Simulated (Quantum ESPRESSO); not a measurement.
**PbS (Galena): phonons by level of theory**

Wanted: the same phonon run on PbS (Galena) at several levels.

Calculated with Quantum ESPRESSO 7.5; DFT LDA, scalar-relativistic, plane waves, PseudoDojo norm-conserving pseudopotentials.

The database entry behind the starting cell differs from later determinations by our own check (about 0.1 % short), so it need not match the best structure at ambient conditions.

## (1) The structure

It takes space group Fm-3m (No. 225, cubic). The conventional cell has a = 5.931 Å, b = 5.931 Å, c = 5.931 Å, α = 90.00°, β = 90.00°, γ = 90.00°. Nearest to Pb lie 6 S at 2.97 Å. S has 6 Pb at 2.97 Å nearest. Farther neighbours and most contacts between anions are not listed.

## (2) A probe with smearing

Before anything dear is run, a loose run with smearing shows whether this is a metal and how far the cell is from rest.

The input, probe.in:

```
&CONTROL
  calculation = 'scf'
  prefix      = 'x'
  outdir      = './tmp'
  pseudo_dir  = './pseudo'
  tprnfor     = .true.
  tstress     = .true.
  verbosity   = 'high'
/
&SYSTEM
  ibrav       = 0
  nat         = 2
  ntyp        = 2
  ecutwfc     = 56.0
  occupations = 'smearing'
  smearing    = 'gaussian'
  degauss     = 0.01
/
&ELECTRONS
  conv_thr         = 1.0d-07
  mixing_beta      = 0.7
  electron_maxstep = 100
/
ATOMIC_SPECIES
 Pb    207.2000  Pb.upf
 S      32.0600  S.upf
CELL_PARAMETERS angstrom
     0.000000000    2.965750000    2.965750000
     2.965750000    0.000000000    2.965750000
     2.965750000    2.965750000    0.000000000
ATOMIC_POSITIONS crystal
 Pb     0.000000000   0.000000000   0.000000000
 S      0.500000000   0.500000000   0.500000000
K_POINTS automatic
 6 6 6 0 0 0
```

Command:

```console
$ OMP_NUM_THREADS=1 mpirun -n 4 pw.x -nk 4 -in probe.in > probe.out
```

What it wrote:

```text
[banners, grids, parts of the stress and lines that vanish by symmetry left out]
Program PWSCF v.7.5
     Message from routine setup:
     using ibrav=0 with symmetry is DISCOURAGED, use correct ibrav instead
[...]
kinetic-energy cutoff     =      56.0000  Ry
     charge density cutoff     =     224.0000  Ry
     scf convergence threshold =      1.0E-07
[...]
Exchange-correlation= SLA  PW   NOGX NOGC
                           (   1   4   0   0   0   0   0)
[...]
48 Sym. Ops., with inversion, found
[...]
(     0          1          0      )
                  (     0          0          1      )
[...]
( -0.0000000  1.0000000  0.0000000 )
                  ( -0.0000000  0.0000000  1.0000000 )
[...]
(     1          0         -1      )
                  (     0          0         -1      )
[...]
(  0.0000000 -1.0000000 -0.0000000 )
[...]
(    -1          1          0      )
                  (     0          1         -1      )
[...]
( -1.0000000  0.0000000 -0.0000000 )
                  ( -0.0000000  1.0000000 -0.0000000 )
[...]
number of k points=    16  Gaussian smearing, width (Ry)=  0.0100
[...]
End of self-consistent calculation
[...]
the Fermi energy is     8.4878 ev
!    total energy              =    -162.71672653 Ry
[...]
convergence has been achieved in   7 iterations
[...]
atom    1 type  1   force =     0.00000000    0.00000000   -0.00000000
     atom    2 type  2   force =     0.00000000    0.00000000    0.00000000
[...]
Total force =     0.000000     Total SCF correction =     0.000000
[...]
total   stress  (Ry/bohr**3)                   (kbar)     P=      -26.55
[...]
XML data file, charge density, pseudopotentials, collected wavefunctions

   JOB DONE.
```

Elapsed: 5.4 s, on 4 MPI ranks of Intel Xeon at 2.70GHz, shared host.

This step gave:

* volume per atom: 26.09 Å³
* pressure: -2.655 GPa
* gap on the k-mesh: 0.2440 eV

A gap of 0.24 eV on this mesh is too small to trust, so smearing is kept; the start stands at -2.7 GPa.

## (3) Relaxation

The relaxation runs at a cutoff a fifth above that of the response, since stress converges more slowly with the basis than frequencies do. Forces and stress are brought to rest with tight thresholds.

The input, relax.in:

```
&CONTROL
  calculation   = 'vc-relax'
  prefix        = 'x'
  outdir        = './tmp'
  pseudo_dir    = './pseudo'
  tprnfor       = .true.
  tstress       = .true.
  forc_conv_thr = 2.0d-05
  etot_conv_thr = 1.0d-07
  nstep         = 40
/
&SYSTEM
  ibrav       = 0
  nat         = 2
  ntyp        = 2
  ecutwfc     = 67
  occupations = 'smearing'
  smearing    = 'gaussian'
  degauss     = 0.002
/
&ELECTRONS
  conv_thr         = 1.0d-11
  mixing_beta      = 0.7
  electron_maxstep = 100
/
&IONS
/
&CELL
  press_conv_thr = 0.2
/
ATOMIC_SPECIES
 Pb    207.2000  Pb.upf
 S      32.0600  S.upf
CELL_PARAMETERS angstrom
     0.000000000    2.965750000    2.965750000
     2.965750000    0.000000000    2.965750000
     2.965750000    2.965750000    0.000000000
ATOMIC_POSITIONS crystal
 Pb     0.000000000   0.000000000   0.000000000
 S      0.500000000   0.500000000   0.500000000
K_POINTS automatic
 10 10 10 0 0 0
```

Command:

```console
$ OMP_NUM_THREADS=1 mpirun -n 4 pw.x -nk 4 -in relax.in > relax.out
```

What it wrote:

```text
[banners, grids, parts of the stress and lines that vanish by symmetry left out]
[banner, memory and clock lines left out]
Program PWSCF v.7.5

[...]
kinetic-energy cutoff     =      67.0000  Ry
     charge density cutoff     =     268.0000  Ry
     scf convergence threshold =      1.0E-11
[...]
energy convergence thresh.=      1.0E-07
     force convergence thresh. =      2.0E-05
     press convergence thresh. =      2.0E-01
     Exchange-correlation= SLA  PW   NOGX NOGC
                           (   1   4   0   0   0   0   0)
[...]
48 Sym. Ops., with inversion, found
[...]
number of k points=    47  Gaussian smearing, width (Ry)=  0.0020
[...]
End of self-consistent calculation
[...]
the Fermi energy is     8.4883 ev
!    total energy              =    -162.71654494 Ry
[...]
convergence has been achieved in  10 iterations
[...]
atom    1 type  1   force =     0.00000000    0.00000000    0.00000000
     atom    2 type  2   force =    -0.00000000   -0.00000000    0.00000000
     Total force =     0.000000     Total SCF correction =     0.000000
[...]
total   stress  (Ry/bohr**3)                   (kbar)     P=      -25.72
[...]
number of bfgs steps    =   0
[...]
CELL_PARAMETERS (angstrom)
[...]
ATOMIC_POSITIONS (crystal)
Pb               0.0000000000        0.0000000000        0.0000000000
S                0.5000000000        0.5000000000        0.5000000000
[...]
New effective cutoffs (rho, wfc):  270.07   67.58
[...]
End of self-consistent calculation
[...]
the Fermi energy is     8.6940 ev
!    total energy              =    -162.71723626 Ry
[...]
convergence has been achieved in   7 iterations
[...]
atom    1 type  1   force =     0.00000000   -0.00000000   -0.00000000
     atom    2 type  2   force =     0.00000000    0.00000000   -0.00000000
     Total force =     0.000000     Total SCF correction =     0.000000
[...]
total   stress  (Ry/bohr**3)                   (kbar)     P=      -18.44
[...]
number of bfgs steps    =   1
[...]
CELL_PARAMETERS (angstrom)
[...]
ATOMIC_POSITIONS (crystal)
Pb              -0.0000000000        0.0000000000        0.0000000000
S                0.5000000000        0.5000000000        0.5000000000
[...]
New effective cutoffs (rho, wfc):  273.66   68.48
[...]
End of self-consistent calculation
[...]
the Fermi energy is     9.0061 ev
!    total energy              =    -162.71782175 Ry
[...]
convergence has been achieved in   9 iterations
[...]
atom    1 type  1   force =    -0.00000000    0.00000000    0.00000000
     atom    2 type  2   force =     0.00000000    0.00000000    0.00000000
     Total force =     0.000000     Total SCF correction =     0.000000
[...]
total   stress  (Ry/bohr**3)                   (kbar)     P=       -6.61
[...]
number of bfgs steps    =   2
[...]
CELL_PARAMETERS (angstrom)
[...]
ATOMIC_POSITIONS (crystal)
[...]
New effective cutoffs (rho, wfc):  275.66   68.98
[...]
End of self-consistent calculation
[...]
the Fermi energy is     9.1808 ev
!    total energy              =    -162.71790141 Ry
[...]
convergence has been achieved in   8 iterations
[...]
atom    1 type  1   force =    -0.00000000    0.00000000    0.00000000
     atom    2 type  2   force =     0.00000000   -0.00000000   -0.00000000
     Total force =     0.000000     Total SCF correction =     0.000000
[...]
total   stress  (Ry/bohr**3)                   (kbar)     P=        0.33
[...]
number of bfgs steps    =   3
[...]
CELL_PARAMETERS (angstrom)
[...]
ATOMIC_POSITIONS (crystal)
[...]
New effective cutoffs (rho, wfc):  275.57   68.96
[...]
End of self-consistent calculation
[...]
the Fermi energy is     9.1726 ev
!    total energy              =    -162.71790160 Ry
[...]
convergence has been achieved in   7 iterations
[...]
atom    1 type  1   force =    -0.00000000   -0.00000000    0.00000000
     atom    2 type  2   force =    -0.00000000   -0.00000000    0.00000000
     Total force =     0.000000     Total SCF correction =     0.000000
[...]
total   stress  (Ry/bohr**3)                   (kbar)     P=       -0.00
[...]
number of bfgs steps    =   4
[...]
small trust_radius: resetting bfgs history
[...]
CELL_PARAMETERS (angstrom)
[...]
ATOMIC_POSITIONS (crystal)
[...]
New effective cutoffs (rho, wfc):  275.57   68.96
[...]
End of self-consistent calculation
[...]
the Fermi energy is     9.1726 ev
!    total energy              =    -162.71790160 Ry
[...]
convergence has been achieved in   3 iterations
[...]
atom    1 type  1   force =     0.00000000   -0.00000000   -0.00000000
     atom    2 type  2   force =    -0.00000000    0.00000000    0.00000000
     Total force =     0.000000     Total SCF correction =     0.000000
[...]
total   stress  (Ry/bohr**3)                   (kbar)     P=       -0.00
[...]
bfgs converged in   6 scf cycles and   5 bfgs steps
[...]
End of BFGS Geometry Optimization
     Final enthalpy           =    -162.7179015984 Ry
     File ./tmp/x.bfgs deleted, as requested
[...]
CELL_PARAMETERS (angstrom)
[...]
ATOMIC_POSITIONS (crystal)
Pb               0.0000000000        0.0000000000       -0.0000000000
S                0.5000000000        0.5000000000        0.5000000000
[...]
Final scf calculation at the relaxed structure.
[...]
kinetic-energy cutoff     =      67.0000  Ry
     charge density cutoff     =     268.0000  Ry
     scf convergence threshold =      1.0E-13
[...]
press convergence thresh. =      2.0E-01
     Exchange-correlation= SLA  PW   NOGX NOGC
                           (   1   4   0   0   0   0   0)
[...]
48 Sym. Ops., with inversion, found
[...]
number of k points=    47  Gaussian smearing, width (Ry)=  0.0020
[...]
c_bands:  1 eigenvalues not converged
[...]
End of self-consistent calculation
[...]
the Fermi energy is     9.1726 ev
!    total energy              =    -162.71790108 Ry
[...]
convergence has been achieved in  11 iterations
[...]
atom    1 type  1   force =     0.00000000   -0.00000000   -0.00000000
     atom    2 type  2   force =    -0.00000000    0.00000000    0.00000000
     Total force =     0.000000     Total SCF correction =     0.000000
[...]
total   stress  (Ry/bohr**3)                   (kbar)     P=       -0.01
[...]
XML data file, charge density, pseudopotentials, collected wavefunctions
```

Run time: 94 s. Hardware: 4 MPI ranks.

Step by step:

| step | energy less that of the first step (eV) | largest force (eV/Å) | pressure (GPa) | volume (Å³) |
| --- | --- | --- | --- | --- |
| 1 | 0.0000 | 0.0000 | -2.57 | 52.17 |
| 2 | -0.0094 | 0.0000 | -1.84 | 51.49 |
| 3 | -0.0174 | 0.0000 | -0.66 | 50.48 |
| 4 | -0.0185 | 0.0000 | 0.03 | 49.93 |
| 5 | -0.0185 | 0.0000 | 0.00 | 49.96 |
| 6 | -0.0185 | 0.0000 | 0.00 | 49.96 |
| 7 | -0.0185 | 0.0000 | 0.00 | 49.96 |

| conventional cell, symmetrised | before | after | change |
| --- | --- | --- | --- |
| a (Å) | 5.931 | 5.846 | -1.4 % |
| b (Å) | 5.931 | 5.846 | -1.4 % |
| c (Å) | 5.931 | 5.846 | -1.4 % |
| volume (Å³/atom) | 26.09 | 24.98 | -4.2 % |

The relaxed structure:

```xyz
2
Lattice="0.0000 2.9232 2.9232 2.9232 0.0000 2.9232 2.9232 2.9232 0.0000" Properties=species:S:1:pos:R:3 pbc="T T T"
Pb    0.0000    0.0000    0.0000
S     2.9232    2.9232    2.9232
```

The last row of the table of steps is pw.x's closing run on a basis chosen anew for the final cell, so its energy can jump.

Numbers from this step:

```
volume per atom   : 24.98 Å³
pressure          : -0.001 GPa
gap on the k-mesh : 0.07800 eV
```

The volume changes by -4.2 % from the cell with which this run began.

## (4) Ground state

Perturbation theory inherits every error of the wavefunctions, so the threshold is set near the limit of the arithmetic. Smearing stays on, as the first look found no gap above 0.3 eV.

The input, scf.in:

```
&CONTROL
  calculation = 'scf'
  prefix      = 'x'
  outdir      = './tmp'
  pseudo_dir  = './pseudo'
  tprnfor     = .true.
  tstress     = .true.
/
&SYSTEM
  ibrav       = 0
  nat         = 2
  ntyp        = 2
  ecutwfc     = 56.0
  occupations = 'smearing'
  smearing    = 'gaussian'
  degauss     = 0.002
/
&ELECTRONS
  conv_thr         = 1.0d-12
  mixing_beta      = 0.7
  electron_maxstep = 100
/
ATOMIC_SPECIES
 Pb    207.2000  Pb.upf
 S      32.0600  S.upf
CELL_PARAMETERS angstrom
     0.000000000    2.923189136    2.923189136
     2.923189136    0.000000000    2.923189136
     2.923189136    2.923189136    0.000000000
ATOMIC_POSITIONS crystal
 Pb     0.000000000   0.000000000   0.000000000
 S      0.500000000   0.500000000   0.500000000
K_POINTS automatic
 10 10 10 0 0 0
```

Command:

```console
$ OMP_NUM_THREADS=1 mpirun -n 4 pw.x -nk 4 -in scf.in > scf.out
```

What it wrote:

```text
[banners, grids, parts of the stress and lines that vanish by symmetry left out]
[banner, memory and clock lines left out]
Program PWSCF v.7.5

[...]
kinetic-energy cutoff     =      56.0000  Ry
     charge density cutoff     =     224.0000  Ry
     scf convergence threshold =      1.0E-12
[...]
Exchange-correlation= SLA  PW   NOGX NOGC
                           (   1   4   0   0   0   0   0)
[...]
48 Sym. Ops., with inversion, found
[...]
number of k points=    47  Gaussian smearing, width (Ry)=  0.0020
[...]
End of self-consistent calculation
[...]
the Fermi energy is     9.1726 ev
!    total energy              =    -162.71785947 Ry
[...]
convergence has been achieved in  11 iterations
[...]
atom    1 type  1   force =     0.00000000    0.00000000   -0.00000000
     atom    2 type  2   force =    -0.00000000   -0.00000000    0.00000000
     Total force =     0.000000     Total SCF correction =     0.000000
[...]
total   stress  (Ry/bohr**3)                   (kbar)     P=       -0.05
[...]
XML data file, charge density, pseudopotentials, collected wavefunctions
```

Run time: 13 s. Hardware: 4 MPI ranks.

Numbers from this step:

```yaml
pressure: -0.005 GPa
```

The cell stands at -0.005 GPa, close enough for phonons.

[end of part 1 of 4]

[Host names and launcher messages were left out of these logs when they were recorded.]

[Logs are printed without paths, hosts, clocks, repeated set-up lines and the standing remarks that a program may print on its own settings, such as how far it seeks lower states.]

[Hosts, paths, dates, database ids (printed as entryN), source tags and the programs' standing remarks are cut or masked in the printed files.]
